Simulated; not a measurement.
## KF (Carobbiite): what the settings do to the optical spectrum

Settings are changed, step by step, from a base run on KF (Carobbiite).

Method: DFT, PBE, plane-wave PAW, default files, scalar-relativistic, independent-particle optical response without local fields.

Report form: the programs' logs are mostly left out.

## Step 1: Starting point

It takes space group Fm-3m (No. 225, cubic). The conventional cell has a = 5.344 Å, b = 5.344 Å, c = 5.344 Å, α = 90.00°, β = 90.00°, γ = 90.00°. Nearest to K lie 6 F at 2.67 Å. Nearest to F lie 6 K at 2.67 Å. Farther neighbours and most contacts between anions are not listed.

## Step 2: Spectrum

The spectrum is a sum over vertical transitions between filled and empty bands at the fixed density, so many empty bands are needed.

The input, input.yaml:

```yaml
crystal:
  lattice:
    - [0.0, 2.67185, 2.67185]
    - [2.67185, 0.0, 2.67185]
    - [2.67185, 2.67185, 0.0]
  atoms:
    - { symbol: K, position: [0.0, 0.0, 0.0] }
    - { symbol: F, position: [0.5, 0.5, 0.5] }
kpoints:
  mp_grid: { grid: [7, 7, 7] }
scf:
  occupations: { method: fixed }
hamiltonian:
  xc: pbe
  pseudopotentials: { kind: paw }
output:
  optics:
    e_range: [0, 25]
    de: 0.05
    sigma: 0.1
    nscf_kmesh: { grid: [10, 10, 10] }
    bands: auto
```

On the command line:

```sh
dft run input.yaml --threads 2 --pin off --max-ram 5120MiB --backend cpu --events-out ev --progress --plain --runs-dir out
```

Run time: 8.1 s. Hardware: 2 threads of Intel Xeon Platinum 8488C (Sapphire Rapids), shared host; peak memory 0.67 GiB; 15 s of CPU time.

This step gave:

| Item | Value |
| --- | --- |
| electronic dielectric constant ε∞, mean over x, y and z (by symmetry where fewer were run) | 2.105 |
| absorption onset, first axis (α over 10⁴ cm⁻¹, or the direct gap if that lies higher) | 6.181 eV |
| main peak of Im epsilon, first axis | 21.28 eV |
| least direct gap on the mesh | 6.181 eV |
| bands summed | 39 |
| spectra valid up to | 46.09 eV |
| program's estimate of the k-sum error in Im epsilon | 0.06 % |
| electrons in the f-sum | 10.46 |

The Im ε, any direction has structure finer than the step of the table below, so its rows give means over 1 eV, whole bins alone (the curve runs from 0 to 25 eV). Peaks (eV: height): 10.4: 2.06, 11.8: 1.67, 13.6: 1.42, 15.1: 1.10, 18.8: 3.30, 21.3: 4.74, 22.9: 3.04.

The Im ε, any direction by photon energy; means over each step:

```
photon energy (eV)  Im ε, any direction
                 5                    0
                 6               0.0622
                 7                0.405
                 8                0.603
                 9                 1.14
                10                 1.66
                11                0.845
                12                 1.16
                13                 1.03
                14                0.740
                15                0.529
                16                0.671
                17                0.416
                18                 1.19
                19                 2.63
                20                 1.18
                21                 2.65
                22                 2.26
                23                 2.68
                24                 1.55
```

## Step 3: Functional r2SCAN

r2SCAN is a meta-GGA; through the kinetic-energy density it tends to open gaps somewhat over a GGA.

This step: DFT, r2SCAN, plane-wave PAW, default files, scalar-relativistic, independent-particle optical response without local fields.

Edit input.yaml of step 2 so:

```diff
@@ -13,3 +13,3 @@
 hamiltonian:
-  xc: pbe
+  xc: r2scan
   pseudopotentials: { kind: paw }
```

It took 12 s on 2 threads; peak memory 0.78 GiB; 22 s of CPU time.

Read-outs, printed or worked out from the files:

```
electronic dielectric constant ε∞, mean over x, y and z (by symmetry where fewer were run) : 2.009
absorption onset, first axis (α over 10⁴ cm⁻¹, or the direct gap if that lies higher)      : 6.830 eV
main peak of Im epsilon, first axis                                                        : 22.32 eV
least direct gap on the mesh                                                               : 6.830 eV
bands summed                                                                               : 38
spectra valid up to                                                                        : 46.32 eV
electrons in the f-sum                                                                     : 10.87
```

The Im ε has structure finer than the step of the table below, so its rows give means over 1 eV, whole bins alone (the curve runs from 0 to 25 eV). Peaks (eV: height): base run 10.4: 2.06, 11.8: 1.67, 13.6: 1.42, 15.1: 1.10, 18.8: 3.30, 21.3: 4.74, 22.9: 3.04; functional r2SCAN 11.0: 1.80, 12.7: 1.72, 14.6: 1.25, 19.6: 2.84, 22.3: 4.82, 24.2: 2.96.

The runs together. Im ε against photon energy; means over each step:

```csv
photon energy (eV),base run,functional r2SCAN
5,0,0
6,0.0622,0
7,0.405,0.161
8,0.603,0.423
9,1.14,0.733
10,1.66,1.21
11,0.845,1.39
12,1.16,0.604
13,1.03,1.02
14,0.740,0.928
15,0.529,0.688
16,0.671,0.419
17,0.416,0.672
18,1.19,0.435
19,2.63,1.64
20,1.18,2.34
21,2.65,0.840
22,2.26,2.59
23,2.68,2.05
24,1.55,2.59
```

ε∞ goes from 2.11 to 2.01, the least direct gap goes from 6.18 to 6.83 eV, the onset goes from 6.18 to 6.83 eV and the main peak goes from 21.3 to 22.3 eV, at 1.4 times the base run's time.

## Step 4: Scissors of 0.3 eV

The gap is opened by hand; the transitions move up and the static response falls.

This step: DFT, PBE, plane-wave PAW, default files, scalar-relativistic, independent-particle optical response without local fields.

Edit input.yaml of step 3 so:

```diff
@@ -13,3 +13,3 @@
 hamiltonian:
-  xc: r2scan
+  xc: pbe
   pseudopotentials: { kind: paw }
@@ -20,2 +20,3 @@
     sigma: 0.1
+    scissors: 0.3
     nscf_kmesh: { grid: [10, 10, 10] }
```

Wall time 7.7 s (2 threads); peak memory 0.67 GiB.

This step gave:

```
electronic dielectric constant ε∞, mean over x, y and z (by symmetry where fewer were run) : 2.083
absorption onset, first axis (α over 10⁴ cm⁻¹, or the direct gap if that lies higher)      : 6.481 eV
main peak of Im epsilon, first axis                                                        : 21.58 eV
least direct gap on the mesh                                                               : 6.481 eV
spectra valid up to                                                                        : 44.99 eV
electrons in the f-sum                                                                     : 10.37
```

The Im ε has structure finer than the step of the table below, so its rows give means over 0.5 eV, whole bins alone (the curve runs from 0 to 25 eV). Peaks (eV: height): base run 10.40: 2.06, 11.80: 1.67, 13.55: 1.42, 15.05: 1.10, 18.80: 3.30, 21.30: 4.74, 22.85: 3.04; scissors of 0.3 eV 10.70: 2.06, 12.10: 1.67, 13.85: 1.42, 15.35: 1.10, 19.10: 3.30, 21.60: 4.74, 23.15: 3.04.

The runs together. The Im ε by photon energy; means over each step:

```
photon energy (eV)  base run  scissors of 0.3 eV
               5.5         0                   0
               6.0    0.0182                   0
               6.5     0.267              0.0975
               7.0     0.412               0.340
               7.5     0.494               0.448
               8.0     0.564               0.522
               8.5     0.871               0.647
               9.0      1.14                1.00
               9.5      1.38                1.23
              10.0      1.61                1.48
              10.5      1.68                1.78
              11.0     0.502                1.16
              11.5      1.22               0.596
              12.0      1.25                1.49
              12.5     0.793               0.872
              13.0      1.01               0.918
              13.5      1.20                1.09
              14.0     0.737                1.07
              14.5     0.237               0.519
              15.0     0.733               0.346
              15.5     0.573               0.679
              16.0     0.756               0.727
              16.5     0.437               0.627
              17.0     0.411               0.400
              17.5     0.469               0.429
              18.0      1.12               0.606
              18.5      2.49                1.59
              19.0      2.63                2.96
              19.5      2.14                2.31
              20.0     0.975                1.71
              20.5     0.911               0.799
              21.0      2.81                1.27
              21.5      3.03                3.83
              22.0      2.27                2.19
              22.5      2.42                2.38
              23.0      2.82                2.64
              23.5      2.38                2.69
              24.0      1.36                1.92
              24.5      1.17                1.31
```

ε∞ goes from 2.11 to 2.08, the least direct gap goes from 6.18 to 6.48 eV, the onset goes from 6.18 to 6.48 eV and the main peak goes from 21.3 to 21.6 eV, at about the same cost.

## Step 5: Bands for a narrow window

Against step 2, at the same geometry, the band count changes.

How many empty bands does the window need?

Edit input.yaml of step 4 so:

```diff
@@ -20,4 +20,3 @@
     sigma: 0.1
-    scissors: 0.3
     nscf_kmesh: { grid: [10, 10, 10] }
-    bands: auto
+    bands: { spectra_wanted_up_to: 8 }
```

It took 4.4 s on 2 threads; peak memory 0.51 GiB; 8.1 s of CPU time.

Numbers from this step:

```
electronic dielectric constant ε∞, mean over x, y and z (by symmetry where fewer were run) : 2.107
absorption onset, first axis (α over 10⁴ cm⁻¹, or the direct gap if that lies higher)      : 6.181 eV
least direct gap on the mesh                                                               : 6.181 eV
bands summed                                                                               : 14
spectra valid up to                                                                        : 12.00 eV
program's estimate of the k-sum error in Im epsilon                                        : 0.11 %
electrons in the f-sum                                                                     : 6.060
```

The runs together. Im ε against photon energy; read off at these points:

```csv
photon energy (eV),base run,bands for a narrow window
5.50,0,0
6.00,3.6e-4,3.6e-4
6.50,0.279,0.279
7.00,0.413,0.413
7.50,0.495,0.495
8.00,0.559,0.559
8.50,0.891,-
9.00,1.15,-
9.50,1.39,-
10.00,1.64,-
10.40,2.06,-
10.50,1.85,-
11.00,0.329,-
11.50,1.27,-
11.80,1.67,-
12.00,1.30,-
12.50,0.810,-
13.00,1.01,-
13.50,1.39,-
14.00,0.840,-
14.50,0.200,-
15.00,1.09,-
15.50,0.582,-
16.00,0.805,-
16.50,0.414,-
17.00,0.409,-
17.50,0.463,-
18.00,1.15,-
18.50,2.51,-
18.80,3.30,-
19.00,2.53,-
19.50,2.27,-
20.00,0.836,-
20.50,0.855,-
21.00,2.72,-
21.30,4.74,-
21.50,2.59,-
22.00,2.29,-
22.50,2.37,-
22.85,3.04,-
23.00,2.94,-
23.50,2.48,-
24.00,1.24,-
24.50,1.16,-
25.00,1.04,-
```

ε∞ stays at 2.11, the least direct gap stays at 6.18 eV and the onset stays at 6.18 eV, in 54 % of the base run's time. ε∞ holds because the program estimates the missing bands; the summed bands alone give 1.86 against 2.08.

## Step 6: Settings drawn wide

A setting or two is moved away from the usual value to see whether the spectrum cares.

input.yaml, the sections that differ from step 5:

```yaml
scf:
  occupations: { method: tetrahedron_uncorrected }
  mixing: { preconditioner: resta }
output:
  optics:
    e_range: [0, 25]
    de: 0.05
    sigma: 0.1
    nscf_kmesh: { grid: [10, 10, 10] }
    bands: auto
# crystal, kpoints, hamiltonian: as in step 5
```

Elapsed: 7.4 s, on 2 threads; peak memory 0.67 GiB; 14 s of CPU time.

This step gave:

```
electronic dielectric constant ε∞, mean over x, y and z (by symmetry where fewer were run) : 2.105
main peak of Im epsilon, first axis                                                        : 21.28 eV
bands summed                                                                               : 39
spectra valid up to                                                                        : 46.09 eV
program's estimate of the k-sum error in Im epsilon                                        : 0.06 %
electrons in the f-sum                                                                     : 10.46
```

The Im ε has structure finer than the step of the table below, so its rows give means over 1 eV, whole bins alone (the curve runs from 0 to 25 eV). Peaks (eV: height): base run 10.4: 2.06, 11.8: 1.67, 13.6: 1.42, 15.1: 1.10, 18.8: 3.30, 21.3: 4.74, 22.9: 3.04; settings drawn wide 10.4: 2.06, 11.8: 1.67, 13.6: 1.42, 15.1: 1.10, 18.8: 3.30, 21.3: 4.74, 22.9: 3.04.

The runs together. Im ε against photon energy; means over each step:

```
photon energy (eV)  base run  settings drawn wide
                 5         0                    0
                 6    0.0622               0.0622
                 7     0.405                0.405
                 8     0.603                0.603
                 9      1.14                 1.14
                10      1.66                 1.66
                11     0.845                0.845
                12      1.16                 1.16
                13      1.03                 1.03
                14     0.740                0.740
                15     0.529                0.529
                16     0.671                0.671
                17     0.416                0.416
                18      1.19                 1.19
                19      2.63                 2.63
                20      1.18                 1.18
                21      2.65                 2.65
                22      2.26                 2.26
                23      2.68                 2.68
                24      1.55                 1.55
```

ε∞ stays at 2.11, the least direct gap stays at 6.18 eV, the onset stays at 6.18 eV and the main peak stays at 21.3 eV, at about the same cost.

## Step 7: Settings drawn wide

input.yaml, the sections that differ from step 6:

```yaml
scf:
  occupations: { method: fixed }
  algorithm: density_mixing
hamiltonian:
  xc: pbe
  pseudopotentials: { kind: paw_fr }
  dispersion: d3bj
magnetization:
  noncollinear: true
  spin_orbit: true
# crystal, kpoints, output: as in step 6
```

The job ended after 52 s (2 threads; peak memory 1 GiB; 1.7 min of CPU time).

Read-outs, printed or worked out from the files:

| Quantity | Value |
| --- | --- |
| absorption onset, first axis (α over 10⁴ cm⁻¹, or the direct gap if that lies higher) | 6.170 eV |
| main peak of Im epsilon, first axis | 21.23 eV |
| least direct gap on the mesh | 6.161 eV |
| bands summed | 76 |
| spectra valid up to | 44.68 eV |
| program's estimate of the k-sum error in Im epsilon | 0.05 % |
| electrons in the f-sum | 10.37 |

The Im ε has structure finer than the step of the table below, so its rows give means over 1 eV, whole bins alone (the curve runs from 0 to 25 eV). Peaks (eV: height): base run 10.4: 2.06, 11.8: 1.67, 13.6: 1.42, 15.1: 1.10, 18.8: 3.30, 21.3: 4.74, 22.9: 3.04; settings drawn wide 10.4: 2.05, 11.8: 1.67, 13.6: 1.41, 15.1: 1.09, 18.8: 3.15, 21.2: 4.16, 22.9: 2.98.

The runs together. The Im ε by photon energy; means over each step:

| photon energy (eV) | base run | settings drawn wide |
| --- | --- | --- |
| 5 | 0 | 0 |
| 6 | 0.0622 | 0.0624 |
| 7 | 0.405 | 0.405 |
| 8 | 0.603 | 0.603 |
| 9 | 1.14 | 1.14 |
| 10 | 1.66 | 1.66 |
| 11 | 0.845 | 0.846 |
| 12 | 1.16 | 1.16 |
| 13 | 1.03 | 1.03 |
| 14 | 0.740 | 0.739 |
| 15 | 0.529 | 0.530 |
| 16 | 0.671 | 0.670 |
| 17 | 0.416 | 0.417 |
| 18 | 1.19 | 1.22 |
| 19 | 2.63 | 2.59 |
| 20 | 1.18 | 1.19 |
| 21 | 2.65 | 2.57 |
| 22 | 2.26 | 2.34 |
| 23 | 2.68 | 2.66 |
| 24 | 1.55 | 1.55 |

ε∞ stays at 2.11, the least direct gap goes from 6.18 to 6.16 eV, the onset hardly moves (6.181 to 6.170 eV) and the main peak goes from 21.3 to 21.2 eV, at 6.5 times the base run's time.

## Step 8: Cost and result

Times are for 2 threads of Intel Xeon Platinum 8488C (Sapphire Rapids), shared host. Results by setting:

```
no.                        run  electronic dielectric constant ε∞, mean over x, y and z (by symmetry where fewer were run)  least direct gap on the mesh (eV)  absorption onset, first axis (α over 10⁴ cm⁻¹, or the direct gap if that lies higher) (eV)   time  memory (GiB)
  1                   spectrum                                                                                       2.105                              6.181                                                                                       6.181  8.1 s          0.67
  2          functional r2SCAN                                                                                       2.009                              6.830                                                                                       6.830   12 s          0.78
  3         scissors of 0.3 eV                                                                                       2.083                              6.481                                                                                       6.481  7.7 s          0.67
  4  bands for a narrow window                                                                                       2.107                              6.181                                                                                       6.181  4.4 s          0.51
  5        settings drawn wide                                                                                       2.105                              6.181                                                                                       6.181  7.4 s          0.67
  6        settings drawn wide                                                                                       2.105                              6.161                                                                                       6.170   52 s           1.0
```

## Step 9: Summary of results

| Quantity | Value |
| --- | --- |
| electronic dielectric constant ε∞, mean over x, y and z (by symmetry where fewer were run) (independent particles) | 2.11 |
| absorption onset, first axis (α over 10⁴ cm⁻¹, or the direct gap if that lies higher) | 6.18 eV |
| main peak of Im epsilon, first axis | 21.3 eV |

What this shows: ε∞ moves most in “functional r2SCAN” (-5 %) and “scissors of 0.3 eV” (-1 %). It changes by under 1 % in “bands for a narrow window”, “settings drawn wide” and “settings drawn wide”. Absorption passes 10⁴ cm⁻¹ from the direct gap on, 6.18 eV, in the ultraviolet, so the visible is passed. Across the runs of step 8 the electronic dielectric constant ε∞, mean over x, y and z (by symmetry where fewer were run) runs from 2.01 (functional r2SCAN) to 2.11 (bands for a narrow window), while the wall time spans a factor of 12. Excitons and phonon-assisted transitions are missing, and so are local fields; PBE gaps are as a rule too small, which pulls the onset down and ε∞ up. In the base run ε includes the program's bounded estimate of what the bands above those summed add.

[Logs are printed without paths, hosts, clocks, repeated set-up lines and the standing remarks that a program may print on its own settings, such as how far it seeks lower states.]

[Hosts, paths, dates, database ids (printed as entryN), source tags and the programs' standing remarks are cut or masked in the printed files.]
